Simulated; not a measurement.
**BaRh2: which magnetic order is lowest**

Does BaRh2 prefer parallel or opposed moments?

Program: an electronic-structure code. Level of theory: PBE; plane-wave spin-polarised DFT, collinear, default PAW files, self-consistent single point. Results are calculated unless marked as measured.

## (1) The structure

Symmetry: Fd-3m, No. 227, cubic system. Conventional cell: a = 7.915 Å, b = 7.915 Å, c = 7.915 Å, α = 90.00°, β = 90.00°, γ = 90.00°. Nearest to Ba lie 12 Rh at 3.28 Å and 4 Ba at 3.43 Å. Nearest to Rh lie 6 Rh at 2.80 Å and 6 Ba at 3.28 Å. Farther neighbours are not listed.

## (2) Run 1 (ferro ++++)

The density is converged from the given moments; the state reached depends on that start.

All moments start parallel, the simplest order.

input.yaml

```yaml
crystal:
  lattice:
    - [0.0, 3.957405275, 3.957405275]
    - [3.957405275, 0.0, 3.957405275]
    - [3.957405275, 3.957405275, 0.0]
  atoms:
    - { symbol: Ba, position: [0.5, 0.5, 0.5] }
    - { symbol: Ba, position: [0.75, 0.75, 0.75] }
    - { symbol: Rh, position: [0.125, 0.125, 0.625], spin: 1.0 }
    - { symbol: Rh, position: [0.125, 0.625, 0.125], spin: 1.0 }
    - { symbol: Rh, position: [0.125, 0.125, 0.125], spin: 1.0 }
    - { symbol: Rh, position: [0.625, 0.125, 0.125], spin: 1.0 }
magnetization:
  spin_polarized: true
kpoints:
  mp_grid: { grid: [8, 8, 8] }
hamiltonian:
  xc: pbe
scf:
  occupations: { method: fermi_dirac, width: 0.05 }
checkpoint:
  write: ground.run
  compress: false
  write_wavefunctions: false
  write_every: 100000
```

Command:

```console
> dft run input.yaml --threads 4 --pin off --max-ram 8192MiB --backend cpu --events-out ev --progress --plain --runs-dir out
```

Numbers of over 12 decimals in the logs are rounded to 6 here.

The log of the run:

```text
Engine: dft, x86_64-unknown-linux-gnu
Pseudopotentials: kind: paw
Pseudopotential: Ba, paw, valence charge 10, recommended cutoff 420 eV (normal), Ba.paw
Pseudopotential: Rh, paw, valence charge 17, recommended cutoff 420 eV (normal), Rh.paw
Functional definition: PBE
  parameter kappa = 0.804
  parameter beta = 0.066725
  exchange = pbe_x(kappa = kappa, mu = beta*pi^2/3)
  correlation = pbe_c(beta = beta)
Crystal: 6 atoms, lattice volume = 123.954 Å³
Basis set: ecut = 420 eV, 2421 PW (Γ)
Bands: 56, of which v1, the nominal top of the filled ones, is band 44 counted from 1 (43 counted from 0)
Symmetry: 48 space group operations
Space group: Fd-3m (ITA 227), of the structure as read, at distance tolerance 5.0e-5 Å
Magnetic group: BNS 227.128 (UNI 1630), of the structure as read, at distance tolerance 5.0e-5 Å
k-points: 29 of 512
Non-local potential: Ba, projectors of the file, l = 0: 3, l = 1: 2, l = 2: 2, l = 3: 2
Non-local potential: Rh, projectors of the file, l = 0: 3, l = 1: 2, l = 2: 2, l = 3: 1
PAW form: soft (Blöchl's): semilocal exchange-correlation on the pseudo side does not see the compensation charge
PAW one-centre angular grid: Ba, 194 points (default); XC on 64 Gauss nodes
PAW one-centre angular grid: Rh, 590 points (default); XC on 64 Gauss nodes
Initial density: superposition of atomic densities (chi_scale 0.1, normalization cell, long waves kept (reshape's long-wave potential 0.00 eV rms))
Starting moments: Σ|m| = 4 μB on 4 of 6 sites
Initial wavefunctions: pseudopotential atomic-orbital guess
Functional: x = pbe(κ = 0.804, μ = 0.219515), c = pbe(β = 0.066725)
SCF iter   1: F=—  HF=-37521.913414 eV  |F-HF|=—  |Δ(HF+E_count)|=         —  Δρ=1.12e-1 (↑1.12e-1 ↓7.26e-2)  dr2=7.99e1  dr2_m=6.04e-1  M=1.353 μB ∫|m|=1.694 μB  β_m=0.30  ethr=3.10e-3  ⟨swp⟩=11.1  Hψ=16372  notcnv=0  defer=9
Mixer restart at iter 1: flushing history
preconditioner: auto → Kerker (q_TF=auto, 2.577 Å⁻¹)  [metal: Δε(μ)=0.020 eV  Ē_g=7.293 eV  σ=0.050 eV  W_gap=0.10  n_scr=26 (ndim 8)  ℏωp=24.1 eV  f_vac=0.000  D(μ)=5.60/eV (n_scr^D=58)]
spin=Collinear: Kerker preconditioning applied to the charge; magnetization (m = ρ↑ − ρ↓) channel mixes plain (no charge-response kernel on spin).
SCF iter   2: F=—  HF=-37515.188280 eV  |F-HF|=—  |Δ(HF+E_count)|=    6.73e0  Δρ=6.04e-2 (↑6.04e-2 ↓3.28e-2)  dr2=2.37e1  dr2_m=3.47e-1  M=1.222 μB ∫|m|=1.462 μB  β_m=0.44  ethr=3.10e-3  ⟨swp⟩=4.0  Hψ=7305  notcnv=0  defer=148
SCF iter   3: F=—  HF=-37510.990077 eV  |F-HF|=—  |Δ(HF+E_count)|=    4.20e0  Δρ=1.94e-2 (↑1.64e-2 ↓1.94e-2)  dr2=1.66e0  dr2_m=8.73e-2  M=0.886 μB ∫|m|=1.063 μB  β_m=0.72  ethr=3.10e-3  ⟨swp⟩=4.6  Hψ=7489  notcnv=0  defer=144
SCF iter   4: F=—  HF=-37511.317966 eV  |F-HF|=—  |Δ(HF+E_count)|=   3.28e-1  Δρ=5.33e-3 (↑4.00e-3 ↓5.33e-3)  dr2=7.50e-2  dr2_m=2.93e-3  M=0.468 μB ∫|m|=0.571 μB  β_m=0.74  ethr=1.89e-3  ⟨swp⟩=3.4  Hψ=6877  notcnv=0  defer=143
SCF iter   5: F=—  HF=-37511.316602 eV  |F-HF|=—  |Δ(HF+E_count)|=   1.36e-3  Δρ=3.66e-3 (↑1.57e-3 ↓3.66e-3)  dr2=2.58e-2  dr2_m=3.42e-3  M=0.432 μB ∫|m|=0.518 μB  β_m=0.87  ethr=8.53e-5  ⟨swp⟩=2.9  Hψ=6857  notcnv=0  defer=146
SCF iter   6: F=—  HF=-37511.335579 eV  |F-HF|=—  |Δ(HF+E_count)|=   1.90e-2  Δρ=1.21e-3 (↑1.09e-3 ↓1.21e-3)  dr2=2.99e-4  dr2_m=1.41e-3  M=0.325 μB ∫|m|=0.383 μB  β_m=0.93  ethr=2.94e-5  ⟨swp⟩=2.5  Hψ=5013  notcnv=0  defer=146
SCF iter   7: F=—  HF=-37511.335546 eV  |F-HF|=—  |Δ(HF+E_count)|=   3.24e-5  Δρ=6.71e-4 (↑6.71e-4 ↓4.61e-4)  dr2=1.69e-4  dr2_m=3.32e-4  M=0.216 μB ∫|m|=0.252 μB  β_m=0.97  ethr=3.40e-7  ⟨swp⟩=2.6  Hψ=6365  notcnv=0  defer=146
SCF iter   8: F=—  HF=-37511.335973 eV  |F-HF|=—  |Δ(HF+E_count)|=   4.26e-4  Δρ=4.76e-4 (↑4.76e-4 ↓1.70e-4)  dr2=3.62e-4  dr2_m=7.59e-5  M=0.121 μB ∫|m|=0.140 μB  β_m=0.98  ethr=1.92e-7  ⟨swp⟩=2.0  Hψ=5809  notcnv=0  defer=146
SCF iter   9: F=—  HF=-37511.335943 eV  |F-HF|=—  |Δ(HF+E_count)|=   2.98e-5  Δρ=1.66e-4 (↑7.72e-5 ↓1.66e-4)  dr2=6.09e-5  dr2_m=4.89e-6  M=0.039 μB ∫|m|=0.045 μB  β_m=0.99  ethr=1.92e-7  ⟨swp⟩=2.0  Hψ=5824  notcnv=0  defer=146
SCF iter  10: F=—  HF=-37511.335946 eV  |F-HF|=—  |Δ(HF+E_count)|=   3.07e-6  Δρ=4.23e-5 (↑4.23e-5 ↓2.12e-5)  dr2=1.01e-6  dr2_m=9.22e-7  M=0.014 μB ∫|m|=0.016 μB  β_m=0.99  ethr=6.92e-8  ⟨swp⟩=2.1  Hψ=5770  notcnv=0  defer=146
SCF iter  11: F=—  HF=-37511.335947 eV  |F-HF|=—  |Δ(HF+E_count)|=   4.43e-7  Δρ=1.04e-5 (↑7.70e-6 ↓1.04e-5)  dr2=7.69e-8  dr2_m=7.92e-8  M=0.004 μB ∫|m|=0.004 μB  β_m=0.99  ethr=1.15e-9  ⟨swp⟩=3.0  Hψ=6081  notcnv=0  defer=146
SCF iter  12: F=—  HF=-37511.335947 eV  |F-HF|=—  |Δ(HF+E_count)|=   4.13e-8  Δρ=1.31e-6 (↑8.41e-7 ↓1.31e-6)  dr2=1.07e-8  dr2_m=1.14e-10  M=0.000 μB ∫|m|=0.000 μB  β_m=1.00  ethr=8.74e-11  ⟨swp⟩=3.1  Hψ=7663  notcnv=0  defer=146
SCF iter  13: F=-37511.335947 eV  HF=-37511.335947 eV  |F-HF|=2.33e-10  |Δ(HF+E_count)|=  7.49e-10  Δρ=2.16e-7 (↑2.16e-7 ↓1.84e-7)  dr2=3.09e-10  dr2_m=7.80e-13  M=-0.000 μB ∫|m|=0.000 μB  ethr=1.21e-11  ⟨swp⟩=10.6  Hψ=13333  notcnv=0
SCF 1 converged in 13 iterations: F = -37511.335947 eV  dr2 = 3.09e-10
  greatest PAW one-centre occupation: 1.000 electrons in one spin orbital (limit 2), on the Rh atom at site 5 (counted from 0), in its partial waves of l = 0
WARN: the starting moments were not kept: the SCF closed with an absolute magnetisation of 3.7e-5 μB, where they sum to 4 μB in size (4 sites). That is at most 0.1 of that sum. Measured as dr2_m measures the in/out step, that magnetisation stands 2.2e-10 eV from none, at or under the dr2_threshold of 1.0e-7 eV: it is no larger than a step whose dr2_m would equal this threshold. The system may hold no moment; this SCF [...]
SCF converged after 13 iterations
Magnetization: -0.0000 μB (44.0000 up, 44.0000 down)
Absolute magnetization: 0.0000 μB (∫|ρ↑−ρ↓|, with the PAW one-centre terms)
Spin contamination: 0.0000 ħ² per cell (⟨S²⟩ above its minimum at these occupations)
Per-site moments (μB) at R_I (Å): [(4.538482696606338e-7, 1.353539), (4.5384826978881486e-7, 1.353539), (-8.509165949348848e-6, 1.154302), (-8.50916594967197e-6, 1.154302), (-8.509165949625734e-6, 1.154302), (-8.509165949613969e-6, 1.154302)]
Free energy (F): -37511.335947 eV
Harris-Foulkes:  -37511.335947 eV  (|F-HF|=2.33e-10)
Internal energy: -37511.266848 eV  (E = F + TS)
E sigma→0 (E₀):  -37511.301397 eV
Entropy (-TS):   -0.069099 eV (-11.516 meV/atom)
Fermi energy:    15.393683 eV
--- Per-component energies (eV) ---
  E_band       = -673.885852
  E_kinetic    = 2637.883493
  E_local      = -9619.648829  (includes V_loc(G=0)·N_el)
  E_nonlocal   = 1545.273663
  E_hartree    = 3656.795746
  E_xc         = -1224.383668
  E_vxc        = -1386.371351  (∫ρ·V_xc dr)
  E_paw        = -24804.908342  (= ΣΔE_a)
  E_vpaw       = -1164.616626  (= ΣTr[D̂ρ^β])
  E_aug_tail   = 0.003573  (compensation charges beyond the density's cutoff)
  E_ewald      = -9702.282485
  E_smearing   = -0.069099  (= −TS)
  E_closure    = -0.000000  (closes the sum)
  Σ components = -37511.335947   (vs F -37511.335947, Δ=0.00e0)
```

Wall time 7.7 s (4 threads of Intel Xeon Platinum 8375C at 2.90GHz (Ice Lake), shared host); peak memory 0.73 GiB.

The site moment vanishes on all atoms.

The run ends non-magnetic by the rule used here (no moment over 0.15 μB; the largest is 0.000).

## (3) Order 2, typed as antiferro ++−−

Now an order with opposed moments, at the same cutoff and smearing.

input.yaml, the sections that differ from step 2:

```yaml
crystal:
  lattice:
    - [0.0, 3.957405275, 3.957405275]
    - [3.957405275, 0.0, 3.957405275]
    - [3.957405275, 3.957405275, 0.0]
  atoms:
    - { symbol: Ba, position: [0.5, 0.5, 0.5] }
    - { symbol: Ba, position: [0.75, 0.75, 0.75] }
    - { symbol: Rh, position: [0.125, 0.125, 0.625], spin: 1.0 }
    - { symbol: Rh, position: [0.125, 0.625, 0.125], spin: 1.0 }
    - { symbol: Rh, position: [0.125, 0.125, 0.125], spin: -1.0 }
    - { symbol: Rh, position: [0.625, 0.125, 0.125], spin: -1.0 }
output:
  write_density: true
  write_potential: true
  elf: true
  volumetric_format: npy
# magnetization, kpoints, hamiltonian, scf, checkpoint: as in step 2
```

The log of the run:

```text
[...]
Crystal: 6 atoms, lattice volume = 123.954 Å³
Basis set: ecut = 420 eV, 2421 PW (Γ)
Bands: 56, of which v1, the nominal top of the filled ones, is band 44 counted from 1 (43 counted from 0)
Symmetry: 8 space group operations
[...]
k-points: 95 of 512
[...]
Starting moments: Σ|m| = 4 μB on 4 of 6 sites
Starting magnetic order: altermagnet, d-wave, planar spin-momentum locking; spin-degenerate planes through Γ normal to [1 -1 1], [1 1 -1] of the run's lattice
[...]
SCF iter   1: F=—  HF=-37521.904107 eV  |F-HF|=—  |Δ(HF+E_count)|=         —  Δρ=9.48e-2 (↑9.48e-2 ↓9.48e-2)  dr2=8.01e1  dr2_m=7.24e-1  M=0.000 μB ∫|m|=1.335 μB  β_m=0.30  ethr=3.10e-3  ⟨swp⟩=10.6  Hψ=53711  notcnv=0  defer=59
[...]
SCF iter  12: F=-37511.335947 eV  HF=-37511.335947 eV  |F-HF|=2.62e-10  |Δ(HF+E_count)|=   1.05e-9  Δρ=2.92e-7 (↑2.92e-7 ↓1.78e-7)  dr2=3.60e-10  dr2_m=1.28e-11  M=-0.000 μB ∫|m|=0.000 μB  ethr=9.61e-12  ⟨swp⟩=10.8  Hψ=46955  notcnv=0
SCF 1 converged in 12 iterations: F = -37511.335947 eV  dr2 = 3.60e-10
[...]
SCF converged after 12 iterations
Magnetization: -0.0001 μB (43.9999 up, 44.0001 down)
Absolute magnetization: 0.0002 μB (∫|ρ↑−ρ↓|, with the PAW one-centre terms)
[...]
Per-site moments (μB) at R_I (Å): [(2.100060793710084e-6, 1.353539), (2.1000607937667067e-6, 1.353539), (-3.8481954097518005e-5, 1.154302), (-3.848195409693691e-5, 1.154302), (-3.609728803786979e-5, 1.154302), (-3.6097288037791864e-5, 1.154302)]
Free energy (F): -37511.335947 eV
[...]
Internal energy: -37511.266848 eV  (E = F + TS)
E sigma→0 (E₀):  -37511.301397 eV
Entropy (-TS):   -0.069099 eV (-11.516 meV/atom)
Fermi energy:    15.393683 eV
[...]
--- Band table (eV; the first three rows and the last of 190) ---
  k-point 0 ↑: bands = [... 40 lower, 15.1470, 15.1470, 16.0145, 16.0145, 16.7495, 16.7495, 16.7495, 17.5505, ... 8 higher]
  k-point 1 ↑: bands = [... 40 lower, 15.1358, 15.1358, 16.0318, 16.0318, 16.7494, 16.7712, 16.7712, 16.9845, ... 8 higher]
  k-point 2 ↑: bands = [... 40 lower, 15.1174, 15.1174, 15.5649, 15.5649, 15.8757, 16.7493, 17.2205, 17.3849, ... 8 higher]
  k-point 94 ↓: bands = [... 40 lower, 14.9008, 14.9008, 15.0281, 15.0281, 15.5531, 15.5531, 17.5675, 17.5675, ... 8 higher]
```

The job ended after 58 s (4 threads; peak memory 1.6 GiB; 3.7 min of CPU time).

The site moment vanishes on all atoms.

The run ends non-magnetic by the rule used here (no moment over 0.15 μB; the largest is 0.000).

Valence density in the ac plane of a cell with a along [110], b along [-110] and c along [001] of the cube at fractional y = 0.000, with atoms of Ba and Rh within 0.2 Å of it. It is the smooth field of the valence electrons, not physical close to the nuclei.

Ten steps, logarithmic in the rise over the least value, from '0' (0 e/Å³) to '9' (14 e/Å³), each cell a mean:
```
3442000110002443443100111001344
4431001111001344442001111100244
3310011111100133321001111100123
1100111111100011100011111110011
0112221111222100012221111122210
1245542112455421135553111355421
1368874224788631257885212688752
2479985225899742269997323799862
2479974224799732258986313689852
1246653113576421136764212467531
1123321001233211112321101223211
1111100000011111111110000011111
1110012222100111110001232100011
1110124444210111110013444310011
1100134444310011100124444420001
0000244224420000000134424431000
0000145444410000000034444430000
2100024444200012210013444310012
4420012332101244431001232100134
4442000000002444443100010001344
2442000000002442343100000001343
```
Columns run along a (11.2 Å), rows up along c (7.9 Å), edges of the conventional cell, whose origin can differ from the input's. Atoms in or near the plane, at fractional coordinates: Ba at (0.00, 0.00), Ba at (0.50, 0.00), Ba at (0.25, 0.25), Ba at (0.75, 0.25), Rh at (0.38, 0.62), Rh at (0.88, 0.62), Rh at (0.12, 0.62), Rh at (0.62, 0.62).

ELF in the ac plane of a cell with a along [110], b along [-110] and c along [001] of the cube at fractional y = 0.000, with atoms of Ba and Rh within 0.2 Å of it. It is the smooth field of the valence electrons, not physical close to the nuclei.

Ten even steps from '0' (0.02) to '9' (0.85), each cell a mean:
```
1695112222115951388212222213883
8973122222213798995112232211588
8731122222211378852122222221258
2111233223321122211223222322112
1222222222222221122222222222221
2245432222345422234543222245432
2258863223788522247875222578742
2379984224898732258986222689852
2368873223788632258885222588842
2246653223566422235664222466532
3222332222332223222332222232222
2232211111122322232221111122232
2232114664212222232113575311222
2221159998511222222137999731222
2221388448831222221169636961122
2211596006951122221289203972122
1100498338940011110279526972011
5420279999720245531159999940135
9972025775202799984114676410489
5895101211015985698201121002897
0596111211116940189311121113981
```
Columns run along a (11.2 Å), rows up along c (7.9 Å), edges of the conventional cell, whose origin can differ from the input's. Atoms in or near the plane, at fractional coordinates: Ba at (0.00, 0.00), Ba at (0.50, 0.00), Ba at (0.25, 0.25), Ba at (0.75, 0.25), Rh at (0.38, 0.62), Rh at (0.88, 0.62), Rh at (0.12, 0.62), Rh at (0.62, 0.62).

## (4) Outcome

```json
{"lowest state found": "non-magnetic", "starts that kept a moment": "0 of 2"}
```

What this shows: None of the 2 starts keeps a moment, so these runs find no magnetism at this level; orders in larger cells may still exist. The runs' energies spread over under 0.001 meV an atom.

What this leaves open: Only free energies at a smearing of 0.05 eV are compared; with states at the Fermi level the differences shift at zero width. Only 1 distinct end states were reached, which is no proof of the ground state: further patterns and wavevectors are not in the ranking. The cell is a computed entry of a database, at its computed volume; whether it is the phase that this substance takes at low temperature was not checked, so the results belong to this structure alone.

[Logs and program files are shortened in this print: banners, set-up blocks, solver, clock and traceback lines can be left out without a mark of their own.]

[Logs are printed without paths, hosts, clocks, repeated set-up lines and the standing remarks that a program may print on its own settings, such as how far it seeks lower states.]

[Hosts, paths, dates, database ids (printed as entryN), source tags and the programs' standing remarks are cut or masked in the printed files.]

[Where a cell is said to come from a database of computed structures, the database is the Materials Project.]
